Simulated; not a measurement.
# V_C-Si_C in C (Fd-3m): charge-transition levels and formation energies

Charge states of V_C-Si_C in C (Fd-3m), set against the band edges. Model: a cell of 128 host atoms with 1 site emptied and Si put on another atom's site.

Method: place-levels on PBEsol runs: charge-transition levels and formation energies with image-charge correction and potential alignment at the atomic sites; PAW set soft_1.

**What experiment says.**

For C, diamond (bulk crystal), “Fermi level pinning by defects can explain the large reported carbon 1s binding energy variations in diamond” (2019, arxiv:1902.02958) quotes earlier work: band gap (band gap, experimental literature value) 5.5 eV [literature value quoted in passing in the introduction; temperature not stated].

### 1. Set-up

The cell holds 127 atoms: 126 C and 1 Si. Its edges and angles: a = 10.052 Å, b = 10.052 Å, c = 10.052 Å, α = 60.0°, β = 60.0°, γ = 60.0°. It derives from C (space group Fd-3m). Nearest the centre at fractional (0.406, 0.531, 0.531): Si54 at 0.77 Å, C53 at 1.94 Å, C85 at 1.94 Å, C84 at 1.94 Å, C55 at 1.94 Å, C78 at 1.94 Å, C61 at 1.94 Å, C56 at 2.63 Å.

Known beforehand: the electronic dielectric constant, 5.87, and the static one, 5.87, from a response run on this crystal (DFPT, PBEsol) at that run's own cell.

The cell's shortest repeat is 10.1 Å.

### 2. What was run first

A transition level is the Fermi level at which two charge states cost the same, so each charge needs its own total energy, at its own relaxed structure.

Each atom starts 0.05 Å or so off its site in a random direction: a symmetric start keeps its symmetry, and would miss off-centre moves and Jahn–Teller distortions. Forces are taken at one point at (¼, ¼, ¼). The cell holds 2 electrons more than the neutral one, with a uniform background that keeps it neutral on the whole.

The sampling was tested on the host first: at the k-points planned (1x1x1 shifted 0.25 0.25 0.25) its energy lies 0.034 eV an atom from the dense-mesh value, so the final energies take a denser sampling.

One state's input; the others differ in charge, spin, start and seed, and in occupations where the table says so.

File qm2.relax/input.yaml:

```yaml
crystal:
  lattice:
    - [0.0, 1.77688093, 1.77688093]
    - [1.77688093, 0.0, 1.77688093]
    - [1.77688093, 1.77688093, 0.0]
  atoms:
    - { symbol: C, position: [0.0, 0.0, 0.0] }
    - { symbol: C, position: [0.25, 0.25, 0.25] }
  supercell: [4, 4, 4]
  defects: [{ vacancy: 84 }, { substitution: { at: 53, symbol: Si } }]
total_charge: -2
basis:
  ecutwfc: 420
  xc_grid: 2
hamiltonian:
  xc: pbesol
  pseudopotentials: { kind: paw, paw: { folder: soft_1 }, xc_functional: pbe }
kpoints:
  mp_grid: { grid: [1, 1, 1], shift: [0.25, 0.25, 0.25] }
scf:
  occupations: { method: fixed }
  max_iter: 80
output:
  forces: true
  charged_corrections:
    epsilon: 5.87
    static_epsilon: 5.87
    defect_position: [0.40625, 0.53125, 0.53125]
relax:
  f_tol: 0.02
  max_steps: 80
  random_displacement: { amplitude: 0.05, seed: 2387 }
checkpoint:
  write: "../qm2.relax.run"
  compress: false
  write_wavefunctions: true
  write_every: 100000
```

Command:

```
> dft run input.yaml --threads 4 --pin off --max-ram 15073MiB --backend cpu --events-out ev --progress --plain --runs-dir out
```

The relaxed structure is kept and the sampling changed to a 2×2×2 shifted mesh.

The run of this state that the levels use, under PBEsol:

File qm2.point/input.yaml:

```yaml
crystal:
  checkpoint: "../qm2.relax.run"
  host: checkpoint
total_charge: -2
basis:
  ecutwfc: 420
  xc_grid: 2
hamiltonian:
  xc: pbesol
  pseudopotentials: { kind: paw, paw: { folder: soft_1 }, xc_functional: pbe }
kpoints:
  mp_grid: { grid: [2, 2, 2], shift: [0.5, 0.5, 0.5] }
scf:
  occupations: { method: fermi_dirac, width: 0.01 }
  max_iter: 80
output:
  forces: true
  eigenvalues: true
  charged_corrections:
    epsilon: 5.87
    static_epsilon: 5.87
    defect_position: [0.40625, 0.53125, 0.53125]
  eigenstates: { localisation: true }
  populations: true
checkpoint:
  read: "../qm2.relax.run"
  write: "../qm2.point.run"
  compress: false
  write_wavefunctions: false
  write_every: 100000
```

Relaxations under PBEsol at one point at (¼, ¼, ¼); times on 4 threads of Arm Neoverse V2, shared host:

```tsv
charge	moment (μB)	occupations	outcome	steps	largest displacement against the far atoms (Å)	time
−2	0	fixed	converged	8	0.77	1.8 min
−2	2	fixed	converged	9	0.77	5.8 min
−1	1	fixed	converged	9	0.77	5.3 min
0	0	fixed	converged	10	0.77	2.8 min
0	2	fixed	converged	10	0.77	5.3 min
+1	1	fixed	converged	8	0.77	5.1 min
```

Single points under PBEsol at a 2×2×2 shifted mesh; times on 4 threads of Arm Neoverse V2, shared host:

```tsv
charge	moment (μB)	occupations	outcome	time
−2	0	fermi-dirac	converged	1.9 min
−2	2	fermi-dirac	converged	4.7 min
−1	1	fermi-dirac	converged	5 min
0	0	fermi-dirac	converged	92 s
0	2	fermi-dirac	converged	4.6 min
+1	1	fermi-dirac	converged	4.7 min
```

Distances (Å) from the ideal centre to the nearest atoms after relaxation with PBEsol:

```tsv
charge	moment (μB)	1.	2.	3.	4.	5.	6.
−2	0	Si 0.01	C 1.95	C 1.95	C 1.95	C 1.96	C 1.96
−2	2	Si 0.01	C 1.95	C 1.95	C 1.97	C 1.98	C 1.98
−1	1	Si 0.00	C 1.95	C 1.96	C 1.97	C 1.98	C 1.98
0	0	Si 0.01	C 1.95	C 1.95	C 1.99	C 1.99	C 2.00
0	2	Si 0.01	C 1.98	C 1.98	C 1.98	C 1.98	C 1.99
+1	1	Si 0.00	C 1.98	C 1.98	C 2.00	C 2.00	C 2.00
```

### 3. Levels against the band edges, PBEsol

A charged cell interacts with its images and the background, and its potential has another zero than the host's. place-levels removes the first by a point-charge model, screened by the static dielectric constant since the ions have relaxed around the charge, and the second by comparing potentials at atoms far from the defect.

The host is a run of the defect-free crystal in the same cutoffs, grids and k-points, so that basis and sampling errors cancel in part in the differences. The host is run in a cell of 2 atoms on a matching mesh. Its band edges are searched through the zone by a band path, so the gap is smaller than, or equal to, that on the mesh. Chemical potentials are energies per atom of C (diamond) and Si (diamond), run with the same functional and cutoff. Carbon is taken as diamond, which semilocal functionals can put about 0.1 eV an atom over graphite.

File levels.point.yaml:

```yaml
host:
  run: host.point.run
states: [qm2.point.run, qm2_M2.point.run, qm1_M1.point.run, q0.point.run, q0_M2.point.run, qp1_M1.point.run]
geometry_from:
  qm2.point.run: qm2.relax.run
  qm2_M2.point.run: qm2_M2.relax.run
  qm1_M1.point.run: qm1_M1.relax.run
  q0.point.run: q0.relax.run
  q0_M2.point.run: q0_M2.relax.run
  qp1_M1.point.run: qp1_M1.relax.run
  host.point.run: host.relax.run
chemical_potentials:
  C:
    energy: -246.668769
    dataset: "<sha256 of the dataset>"
  Si:
    energy: -621.49341
    dataset: <sha256 of the dataset>
epsilon: 5.87
static_epsilon: 5.87
vertical:
  - { from: qm2.point.run, to: qm2.point_neutral.run }
  - { from: qm2_M2.point.run, to: qm2_M2.point_neutral.run }
  - { from: qm1_M1.point.run, to: qm1_M1.point_neutral.run }
  - { from: qp1_M1.point.run, to: qp1_M1.point_neutral.run }
```

Command:

```
> dft place-levels levels.point.yaml -- --threads 4 --pin off --max-ram 15073MiB
```

Numbers of over 12 decimals in the logs are rounded to 6 here.

The program printed:

```text
[... repeated set-up lines and file paths are left out, and long positions are rounded to six places ...]
(+1/0) 0.048 eV above the valence edge, 3.971 eV under the conduction edge
(0/-1) 0.968 eV above the valence edge, 3.051 eV under the conduction edge
(-1/-2) 2.084 eV above the valence edge, 1.936 eV under the conduction edge
formation energy of charge +1: +5.616 eV with the Fermi level at the valence edge
formation energy of charge 0: +5.664 eV with the Fermi level at the valence edge
formation energy of charge -1: +6.633 eV with the Fermi level at the valence edge
formation energy of charge -2: +8.717 eV with the Fermi level at the valence edge
vertical -2 to 0: no energy, since no alignment is typed
  the change from vertical[0].from (qm2.point.run) to vertical[0].to (qm2.point_neutral.run): by its potential at epsilon 5.87 it stands at 0.406 0.531 0.531, with an rms radius of about 2.6 Å (1.5 1.5 1.5 Å across the planes of the cell's vectors); [...]
vertical -2 to 0: no energy, since no alignment is typed
  the change from vertical[1].from (qm2_M2.point.run) to vertical[1].to (qm2_M2.point_neutral.run): by its potential at epsilon 5.87 it stands at 0.406 0.532 0.531, with an rms radius of about 4.0 Å (2.3 2.3 2.3 Å across the planes of the cell's vectors); [...]
vertical -1 to 0: no energy, since no alignment is typed
  the change from vertical[2].from (qm1_M1.point.run) to vertical[2].to (qm1_M1.point_neutral.run): by its potential at epsilon 5.87 it stands at 0.406 0.531 0.532, with an rms radius of about 2.8 Å (1.6 1.6 1.6 Å across the planes of the cell's vectors); [...]
vertical +1 to 0: no energy, since no alignment is typed
  the change from vertical[3].from (qp1_M1.point.run) to vertical[3].to (qp1_M1.point_neutral.run): by its potential at epsilon 5.87 it stands at 0.406 0.532 0.532, with an rms radius of about 2.9 Å (1.7 1.6 1.6 Å across the planes of the cell's vectors); [...]
  edges by pbesol, gap 4.020 eV; the host is sampled to repeats of 20.10 Å
  the defect's cells are sampled to repeats of 20.10 Å, like sampling
  charge +1: -31709.6761 eV with its correction of +0.239 eV, at epsilon 5.87, aligned at sites: -0.1569 eV, mean over 42 atomic sites at or beyond 5.03 Å from the defect at [0.4063, 0.5313, 0.5313], with +0.000000 for the charge's moments and without [...]
  charge 0: +0.000 eV for its dipole among its images, +0.000 omitted
  charge -1: -31681.5916 eV with its correction of +0.410 eV, at epsilon 5.87, aligned at sites: -0.0140 eV, mean over 42 atomic sites at or beyond 5.03 Å from the defect at [0.4063, 0.5313, 0.5313], with +0.000000 for the charge's moments and without [...]
  charge -2: -31665.9738 eV with its correction of +1.516 eV, at epsilon 5.87, aligned at sites: +0.0333 eV, mean over 42 atomic sites at or beyond 5.03 Å from the defect at [0.4063, 0.5313, 0.5313], with +0.000000 for the charge's moments and without [...]
  charge 0: states[4] (q0_M2.point.run) stands 0.000 eV higher, with a moment of 2.00 μB against 0.00
  charge -2: states[1] (qm2_M2.point.run) stands 3.130 eV higher, with a moment of 2.00 μB against 0.00
  states[1] (qm2_M2.point.run): levels filled in part (TS 0.005 eV): its energy is of no whole electron's
  of states[5] (qp1_M1.point.run): it parts from the run at its places by a charge that spreads by about 1.7 Å along one vector (1.4 Å or more is wide), by its potential at epsilon 5.87, taken for that of held ions (one typed too small widens it), where the [...]
  of states[2] (qm1_M1.point.run): how wide its charge is, is not read beside other atoms or cores, and a band state would take no correction. [...]
  of states[0] (qm2.point.run): it parts from the run at its places by a charge that spreads by about 1.5 Å along one vector (1.4 Å or more is wide), by its potential at epsilon 5.87, taken for that of held ions (one typed too small widens it), where the cell [...]
  of states[4] (q0_M2.point.run): its moments are held at its close (magnetization.spin_locking), by a field of 0.075 eV a Bohr magneton, and its energy and levels are of the state that this holds: a run that lets them go can end lower
  of states[1] (qm2_M2.point.run): it parts from the run at its places by a charge that spreads by about 2.3 Å along one vector (1.4 Å or more is wide), by its potential at epsilon 5.87, taken for that of held ions (one typed too small widens it), where the [...]
  of vertical[0].from (qm2.point.run): it parts from the run at its places by a charge that spreads by about 1.5 Å along one vector (1.4 Å or more is wide), by its potential at epsilon 5.87, taken for that of held ions (one typed too small widens it), where [...]
  vertical[0].to (qm2.point_neutral.run): levels filled in part (TS 0.006 eV): its energy is of no whole electron's
  vertical[1].from (qm2_M2.point.run): levels filled in part (TS 0.005 eV): its energy is of no whole electron's
  of vertical[1].from (qm2_M2.point.run): its moments are held at its close (magnetization.spin_locking), by a field of 1.756 eV a Bohr magneton, and its energy and levels are of the state that this holds: a run that lets them go can end lower; [...]
  of vertical[2].from (qm1_M1.point.run): its moments are held at its close (magnetization.spin_locking), by a field of 0.011 eV a Bohr magneton, and its energy and levels are of the state that this holds: a run that lets them go can end lower; [...]
  of vertical[3].from (qp1_M1.point.run): it parts from the run at its places by a charge that spreads by about 1.7 Å along one vector (1.4 Å or more is wide), by its potential at epsilon 5.87, taken for that of held ions (one typed too small widens it), [...]
  vertical[3].to (qp1_M1.point_neutral.run): levels filled in part (TS 0.001 eV): its energy is of no whole electron's
```

The job ended after 0.87 s (4 threads of Arm Neoverse V2, shared host).

Levels between the charges placed, in eV above the valence top:

```tsv
	gap (eV)	(+1/0)	(0/−1)	(−1/−2)
PBEsol	4.02	0.05	0.97	2.08
```

Corrections by state:

```tsv
charge	moment (μB)	image terms and alignment (eV)	band filling (eV)	ε used	over the lowest of its charge, as the program ranks them, band filling apart (eV)
+1	1.0	0.239	-	5.87	0.000
0	0.0	0.000	-	-	0.000
−1	1.0	0.410	-	5.87	0.000
−2	0.0	1.516	-	5.87	0.000
0	2.0	0.000	-	-	0.000
−2	2.0	1.306	-	5.87	3.130
```

The charged structures listed were also run neutral, and place-levels reads from each pair, by the potential or the spins, how wide the charge is by which they differ; that can be the carrier of either run.

```tsv
charge	rms radius (Å)	spread where it is widest against the cell (Å)	wide from (Å)	reading
+1	2.9	1.72	1.42	wide
−1	2.8	1.65	1.42	wide
−2	2.6	1.52	1.42	wide
```

The neutral runs of these pairs need not share the spin of the lowest neutral state, and very wide values only mean spread over the cell.

From the program's caveats on the states, each cut to its opening words:

- charge +1 (1 μB): it parts from the run at its places by a charge that spreads by about 1.7 Å along one vector (1.4 Å or more is wide), by its potential at epsilon 5.87, taken [...]
- charge −1 (1 μB): how wide its charge is, is not read beside other atoms or cores, and a band state would take no correction
- charge −1 (1 μB): its moments are held at its close (magnetization.spin_locking), by a field of 0.011 eV a Bohr magneton, and its energy and levels are of the state that this [...]
- charge −2: it parts from the run at its places by a charge that spreads by about 1.5 Å along one vector (1.4 Å or more is wide), by its potential at epsilon 5.87, taken [...]
- charge 0 (2 μB): its moments are held at its close (magnetization.spin_locking), by a field of 0.075 eV a Bohr magneton, and its energy and levels are of the state that this [...]
- charge −2 (2 μB): it parts from the run at its places by a charge that spreads by about 2.3 Å along one vector (1.4 Å or more is wide), by its potential at epsilon 5.87, taken [...]
- charge −2 (2 μB): its moments are held at its close (magnetization.spin_locking), by a field of 1.756 eV a Bohr magneton, and its energy and levels are of the state that this [...]

Chemical potentials of the elements' reference phases, run alike. Formation energy by charge state (elemental references; gap 4.02 eV):

```tsv
charge	at valence top (eV)	at conduction bottom (eV)	correction included (eV)
+1	5.62	9.64	0.24
0	5.66	5.66	0.00
−1	6.63	2.61	0.41
−2	8.72	0.68	1.52
```

| Fermi level (eV) | lowest formation energy (eV) |
| --- | --- |
| 0.00 | 5.62 |
| 0.37 | 5.66 |
| 0.73 | 5.66 |
| 1.10 | 5.54 |
| 1.46 | 5.17 |
| 1.83 | 4.81 |
| 2.19 | 4.33 |
| 2.56 | 3.60 |
| 2.92 | 2.87 |
| 3.29 | 2.14 |
| 3.65 | 1.41 |
| 4.02 | 0.68 |

### 4. The same at the relaxations' own k-points

The relaxations' own energies give the levels at their sampling, for comparison.

File levels.relax_mesh.yaml:

```yaml
host:
  run: host.relax.run
states: [qm2.relax.run, qm2_M2.relax.run, qm1_M1.relax.run, q0.relax.run, q0_M2.relax.run, qp1_M1.relax.run]
chemical_potentials:
  C:
    energy: -246.668769
    dataset: "<sha256 of the dataset>"
  Si:
    energy: -621.49341
    dataset: <sha256 of the dataset>
```

Command:

```
> dft place-levels levels.relax_mesh.yaml -- --threads 4 --pin off --max-ram 15073MiB
```

The program printed:

```text
(+1/0) 0.249 eV above the valence edge, 3.762 eV under the conduction edge
(0/-1) 1.145 eV above the valence edge, 2.866 eV under the conduction edge
(-1/-2) 2.253 eV above the valence edge, 1.758 eV under the conduction edge
formation energy of charge +1: +4.932 eV with the Fermi level at the valence edge
formation energy of charge 0: +5.180 eV with the Fermi level at the valence edge
formation energy of charge -1: +6.325 eV with the Fermi level at the valence edge
formation energy of charge -2: +8.578 eV with the Fermi level at the valence edge
  edges by pbesol, gap 4.011 eV; the host is sampled to repeats of 10.05 Å
[... the lines on each state left out ...]
```

Elapsed: 0.27 s, on 4 threads.

Levels between neighbouring charges, in eV above the valence top:

```tsv
	gap (eV)	(+1/0)	(0/−1)	(−1/−2)
one point at (¼, ¼, ¼)	4.01	0.25	1.15	2.25
a 2×2×2 shifted mesh	4.02	0.05	0.97	2.08
```

Going from one point at (¼, ¼, ¼) to a 2×2×2 shifted mesh moves the levels that carry no band-filling term by up to 0.20 eV and formation energies against the elements by up to 0.68 eV.

### 5. Summary of results

```json
{
  "gap of the host": "4.02 eV (PBEsol)",
  "level (plus 1/0)": "0.05 eV above the valence top",
  "level (0/minus 1)": "0.97 eV above the valence top",
  "level (minus 1/minus 2)": "2.08 eV above the valence top",
  "lowest of the charges placed, just above the valence top (0.02 eV)": "+1",
  "lowest of the charges placed, just below the conduction bottom (0.02 eV)": "−2",
  "lowest formation energy at mid-gap of the charges run, elemental references": "4.62 eV",
  "standing of these levels": "doubtful, see below"
}
```

In words: Of the charges placed (−2, −1, 0 and +1), the lowest changes at 0.05 eV (+1/0), 0.97 eV (0/−1) and 2.08 eV (−1/−2) above the valence top, in a gap of 4.02 eV. A neutral run at a charged structure lies 0.02 eV below the neutral state placed. Unless it holds a band carrier, charge 0 isn't at its lowest here, and with that energy the steps would read (+1/0) 0.03 eV and (0/−1) 0.99 eV, which can change which charges are lowest. (+1/0) lies nearer to a band edge than the share of the finite-size correction in it (0.24 eV), and that correction holds for a localised charge alone. (+1/0) lies 0.05 eV from a band edge, less than the doubt on such levels. Charges above +1 and below −2 were not placed, so these runs say nothing of levels that involve them. States placed: +1 at 1 μB; 0 at 0 μB and 2 μB; −1 at 1 μB; −2 at 0 μB and 2 μB. Other spin states or structures, where not listed, weren't placed. Corrections reach 1.5 eV, so the cell is small for these charges and their levels are rough. Si is taken at its element; compounds, which aren't counted here, bound the chemical potentials and would shift these formation energies. Going from one point at (¼, ¼, ¼) to a 2×2×2 shifted mesh moves the levels that carry no band-filling term by up to 0.20 eV and formation energies against the elements by up to 0.68 eV. What this leaves open: PBEsol makes the gap too small and tends to spread out bound carriers; force components of up to 0.61 eV/Å remain in a run at the final settings.

Calculation against experiment:

| quantity | measured | PBEsol |
| --- | --- | --- |
| band gap (least gap of the host) (eV) | 5.5 | 4.02 (-1.48 eV) |

Measured values from arxiv:1902.02958 (2019).

**Verdict.** The band gap is off by -1.48 eV: a clear miss. Local and semilocal functionals usually give gaps below the measured ones. Zero-point and thermal motion shift the measured gap.

[Logs are printed without paths, hosts, clocks, repeated set-up lines and the standing remarks that a program may print on its own settings, such as how far it seeks lower states.]

[Hosts, paths, dates, database ids (printed as entryN), source tags and the programs' standing remarks are cut or masked in the printed files.]

[Where a table of states has a column of steps, it counts the stored structures, which are thinned; the runs took as many ionic steps or more.]

[A defect's name tells the site on which it was built; relaxed atoms can leave that site.]

[For some hosts the program warned that the k-mesh of the response run may be too coarse for force constants and the static dielectric constant; such warnings are not shown here.]
